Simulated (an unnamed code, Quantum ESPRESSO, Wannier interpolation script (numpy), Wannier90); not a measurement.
# MnGa: anisotropy of the anomalous Hall effect, part 2 of 2

The moments of MnGa are set along different axes. Does the Hall vector follow them, and does its size change?

unnamed code; PBE, plane waves, spinors with spin–orbit coupling; Wannier interpolation.

So far. Step 4 (Berry-phase sums): On the meshes from coarse to fine the spin Hall component z:xy at 100 K reads -16, -21 and -34 (hbar/e) S/cm. The last step changes it by about 38 %, so the sum is not converged. Step 5 (Self-consistent run, the unnamed code): The run ends ferromagnetic, in the typed pattern.

## 7. Sums over the zone

Level of this step: Wannier interpolation of PBE plane-wave DFT on spinors with spin-orbit coupling, norm-conserving fully relativistic potentials; rigid bands, intrinsic parts; majority spin along the axis (Wannier interpolation script (numpy)).

The script again builds its own model from the overlaps and sums it.

The input, berry.in:

```
seed = w
model = projections
fermi_energy = 15.91201
temperature = 100
threads = 2
electrons = 10
moments = 2.085 -0.000 -0.000  -0.051 -0.000 0.000
meshes = 18 18 12  42 42 28  60 60 40
reduce_mesh = true
outer_window = 4.47 59.00
frozen_window = 4.47 18.91
subspace_iterations = 15
spread_steps = 150
start = atomic
broadening = 0.1
plane = -0.5 -0.0 -0.5  1 0 0  0 0 1
plane_points = 61
node_window = 0.2
node_mesh = 14
tight_binding_limit = true
bands_file = bands.tsv
path = 0 0 0  0.5 -0 0  0.33333333 0.33333333 0  0 0 0  0 0 0.5  0.5 -0 0.5
check_window = 1.5
```

Command:

```console
python berry.py berry.in
```

The program printed:

```text
Wannier interpolation of Berry-phase quantities

 bands 84, functions 26, k-points 144 (6 6 4), neighbours 8
 states in the outer window: 48 to 65; frozen: 13 to 16
 subspace: Omega_I = 18.7963 A^2 after 15 iterations; least singular value of the projections 1.03e-01; spread descent 150 steps; share on the trial orbitals 0.9878
 total spread 24.9890 A^2
   n      centre (A)                     spread (A^2)
   1   -0.3154    0.4263   -0.3503     0.9888
   2   -0.2960    0.4821   -0.3425     0.9887
   3   -0.1397    0.3064    0.4153     1.0050
   4   -0.1202    0.3290    0.4542     0.9803
   5    0.6443    0.2995   -0.0643     1.0418
   6    0.6104    0.2466   -0.0997     1.1336
[...]
sums are averaged over 4 operations of the point group (2 with time reversal)
 Fermi level of the model for 10 electrons at 100 K: 15.9291 eV (+17 meV from the typed one)

 bands on the path within 1.5 eV of the Fermi level: miss against the run's own, r.m.s. 12.2 meV, largest 124 meV (822 levels)
 model ready after 29 s

 anomalous Hall conductivity at the Fermi level (S/cm)
   mesh            T = 0: yz          zx          xy    |  T: yz          zx          xy       seconds   points summed
   18   18   12       -311.0         0.0         0.0  |      -315.4         0.0         0.0       2.9      3888
   42   42   28       -308.0         0.0         0.0  |      -317.5         0.0         0.0      11.1     16128
   60   60   40       -839.9         0.0         0.0  |      -596.9         0.0         0.0      31.0     44640
 mesh 18 18 12: spin Hall z:xy x:yz y:zx     -82.6     -22.0       6.0; orbital    2673.2    1415.9    2081.3; Nernst  -0.029   0.000   0.000
 mesh 42 42 28: spin Hall z:xy x:yz y:zx    -134.3      -9.2      -3.3; orbital    2848.9    1304.5    2120.2; Nernst   0.200   0.000   0.000
 mesh 60 60 40: spin Hall z:xy x:yz y:zx    -116.1      48.5     -12.7; orbital    2763.8    1233.6    2106.2; Nernst   0.232   0.000   0.000
 without the off-diagonal position elements, mesh 42 42 28, at T:      -322.1         0.0         0.0
 largest part removed by the averaging on the shifted mesh 18 18 12 (noise of model and mesh): ahc 7, shc 22, ohc 45

 at the Fermi level, T = 100 K: states below 9.999, density of states 2.260 /eV a cell
 anomalous Nernst conductivity yz zx xy (A/(m K)):     0.232     0.000     0.000
 plasma energies xx yy zz (eV):    4.469    4.405    6.166
 spin moment of the model (muB):    2.141    0.000    0.000
 orbital moment about the atoms (muB):   0.0246   0.0000   0.0000
 spin Hall conductivity ((hbar/e) S/cm); rows current, columns field
   x         0.0        0.0        0.0
             0.0        0.0       48.5
             0.0      -83.6        0.0
   y         0.0        0.0       43.1
             0.0        0.0        0.0
           -12.7        0.0        0.0
   z         0.0     -116.1        0.0
            90.2        0.0        0.0
             0.0        0.0        0.0
 orbital (atom-centred) Hall conductivity ((hbar/e) S/cm); rows current, columns field
   x         0.0        0.0        0.0
             0.0        0.0     1233.6
             0.0    -2049.0        0.0
   y         0.0        0.0    -1353.7
             0.0        0.0        0.0
          2106.2        0.0        0.0
   z         0.0     2763.8        0.0
         -2797.8        0.0        0.0
             0.0        0.0        0.0
 Berry curvature dipole D_ab:   0.0000   0.0000   0.3428   0.0000   0.0000   0.0000   0.2826   0.0000   0.0000

[...]
curvature map on 61 x 61 points: largest |Omega| x y z (A^2)      240.2      140.0       68.8

 touching points of neighbouring bands within 0.2 eV: 21 found (8 s; the search isn't exhaustive)
    k (fractional)              lower band  E-EF (eV)  Chern number
   0.2220   0.1672  -0.4540       10       0.057 line or unresolved
  -0.2298   0.1170  -0.1752       10      -0.124 line or unresolved
  -0.0032  -0.1727  -0.1214       10       0.005 line or unresolved
   0.3835   0.3077   0.0597       10       0.127 line or unresolved
   0.2911   0.3541  -0.0466       10       0.128 line or unresolved
  -0.0005   0.1411  -0.0175       10       0.126 line or unresolved
  -0.3808  -0.3084   0.0500       10       0.132       +1
  -0.2131   0.3728   0.3991       10      -0.069 line or unresolved
   0.2340  -0.1166  -0.1809       10      -0.144 line or unresolved
   0.2225  -0.3898  -0.4557       10       0.059 line or unresolved
  -0.2914  -0.3552  -0.0439       10       0.127 line or unresolved
  -0.2266   0.3881  -0.4588       10       0.048 line or unresolved
  -0.0055   0.2123  -0.1851       10      -0.142 line or unresolved
   0.2137   0.1698   0.4268       10       0.015 line or unresolved
  -0.0029  -0.1893  -0.1522       10      -0.062 line or unresolved
  -0.4519  -0.0049  -0.2514       10       0.151 line or unresolved
  -0.0028  -0.1932  -0.1588       10      -0.077 line or unresolved
  -0.0009   0.3884  -0.2789       10      -0.041 line or unresolved
  -0.4386   0.4440  -0.2574       10       0.123 line or unresolved
  -0.2242  -0.1604  -0.4440       10       0.022 line or unresolved
   0.4540  -0.4595  -0.2509       10       0.157 line or unresolved

 done after 92 s
```

Run time: 92 s. Hardware: 2 threads of Arm Neoverse V1, shared host; peak memory 0.65 GiB; 2.5 min of CPU time.

The model follows the run's bands within 1.5 eV of the Fermi energy to 12 meV r.m.s. and 124 meV at worst, inside the 50 and 400 meV that were set as limits.

On the meshes from coarse to fine the Hall conductivity along the spin axis at 100 K reads -315, -317 and -597 S/cm. The last step changes it by about 47 %, so the sum is not converged.

On the meshes from coarse to fine the spin Hall component x:yz at 100 K reads -22, -9 and 48 (hbar/e) S/cm. The last step changes it by about 119 %, so the sum is not converged.

T = 100 K, mesh [60, 60, 40]. Table of anomalous Hall conductivity, yz by shift of the Fermi energy, zero at the neutral filling:

| shift of the Fermi energy (eV) | anomalous Hall conductivity, yz (S/cm) |
| --- | --- |
| -1.50 | 502 |
| -1.35 | 595 |
| -1.20 | -382 |
| -1.05 | -723 |
| -0.95 | -395 |
| -0.80 | -377 |
| -0.65 | -377 |
| -0.50 | -248 |
| -0.35 | -228 |
| -0.20 | -281 |
| -0.05 | -340 |
| 0.00 | -597 |
| 0.05 | -391 |
| 0.20 | -685 |
| 0.35 | -555 |
| 0.50 | -656 |
| 0.65 | -754 |
| 0.80 | -121 |
| 0.95 | -131 |
| 1.05 | -1.5 |
| 1.20 | 46.3 |
| 1.35 | -802 |
| 1.50 | 228 |

T = 100 K, mesh [60, 60, 40]. The spin Hall conductivity, x:yz by shift of the Fermi energy, zero at the neutral filling:

| shift of the Fermi energy (eV) | spin Hall conductivity, x:yz ((hbar/e) S/cm) |
| --- | --- |
| -1.50 | -447 |
| -1.40 | -434 |
| -1.35 | -448 |
| -1.25 | -135 |
| -1.20 | -132 |
| -1.10 | -35.3 |
| -1.00 | 44 |
| -0.95 | 72.6 |
| -0.85 | 46.2 |
| -0.75 | -48.4 |
| -0.70 | 27.1 |
| -0.60 | 37.1 |
| -0.55 | 5.6 |
| -0.45 | -19 |
| -0.35 | -95.5 |
| -0.30 | -55.1 |
| -0.20 | -0.8 |
| -0.10 | 0.2 |
| -0.05 | 9 |
| 0.00 | 48.5 |
| 0.05 | -24.3 |
| 0.10 | -35.4 |
| 0.20 | -237 |
| 0.30 | -315 |
| 0.35 | -172 |
| 0.45 | -205 |
| 0.55 | -191 |
| 0.60 | -204 |
| 0.70 | -29 |
| 0.75 | 77.9 |
| 0.85 | 6.4 |
| 0.95 | 58.4 |
| 1.00 | 75.1 |
| 1.10 | 119 |
| 1.20 | 149 |
| 1.25 | 320 |
| 1.35 | 451 |
| 1.40 | 184 |
| 1.50 | 326 |

## 8. Trends

| run | Hall conductivity along the spin axis (S/cm) | miss along the path near the Fermi energy, r.m.s. (eV) | Hall vector (S/cm) |
| --- | --- | --- | --- |
| spin along (0.00, 0.00, 1.00) | -297 | 0.0129 | (0, 0, -297) |
| spin along (1.00, 0.00, 0.00) | -597 | 0.0122 | (-597, 0, 0) |

## 9. Results

| Property | Result |
| --- | --- |
| Hall conductivity along the spin axis, spin along (0.00, 0.00, 1.00) | -297 S/cm |
| Hall conductivity along the spin axis, spin along (1.00, 0.00, 0.00) | -597 S/cm, in doubt |

In words: The part along the spin axis is -297 and -597 S/cm for the axes in turn, a spread of 50 % of the largest, against a last mesh step of up to 279 S/cm. In doubt for spin along (0.00, 0.00, 1.00): the spin Hall value (not converged in the mesh; on the coarsest mesh the averaging over the point group removed a part that isn't small against it). In doubt for spin along (1.00, 0.00, 0.00): the Hall value (not converged in the mesh) and the spin Hall value (not converged in the mesh). The free energy is lowest for spin along (1.00, 0.00, 0.00), by 0.056 meV a cell; on these meshes that difference is a rough guide at best. Only the intrinsic part is computed; wherever there are carriers, scattering adds side-jump and skew parts of either sign. The typed magnetic state was kept; it was not shown to be the lowest, and a real sample may order otherwise. The cell comes from a database of computed structures and need not be a phase that has been made.

[Logs and program files are shortened in this print: banners, set-up blocks, solver, clock and traceback lines can be left out without a mark of their own.]

[Logs are printed without paths, hosts, clocks, repeated set-up lines and the standing remarks that a program may print on its own settings, such as how far it seeks lower states.]

[Hosts, paths, dates, database ids (printed as entryN), source tags and the programs' standing remarks are cut or masked in the printed files.]

[Where a cell is said to come from a database of computed structures, the database is the Materials Project.]

[Lattice constants of own cells that a recipe calls measured were typed without a cited source.]

[This study's Quantum ESPRESSO runs used version 7.5.]
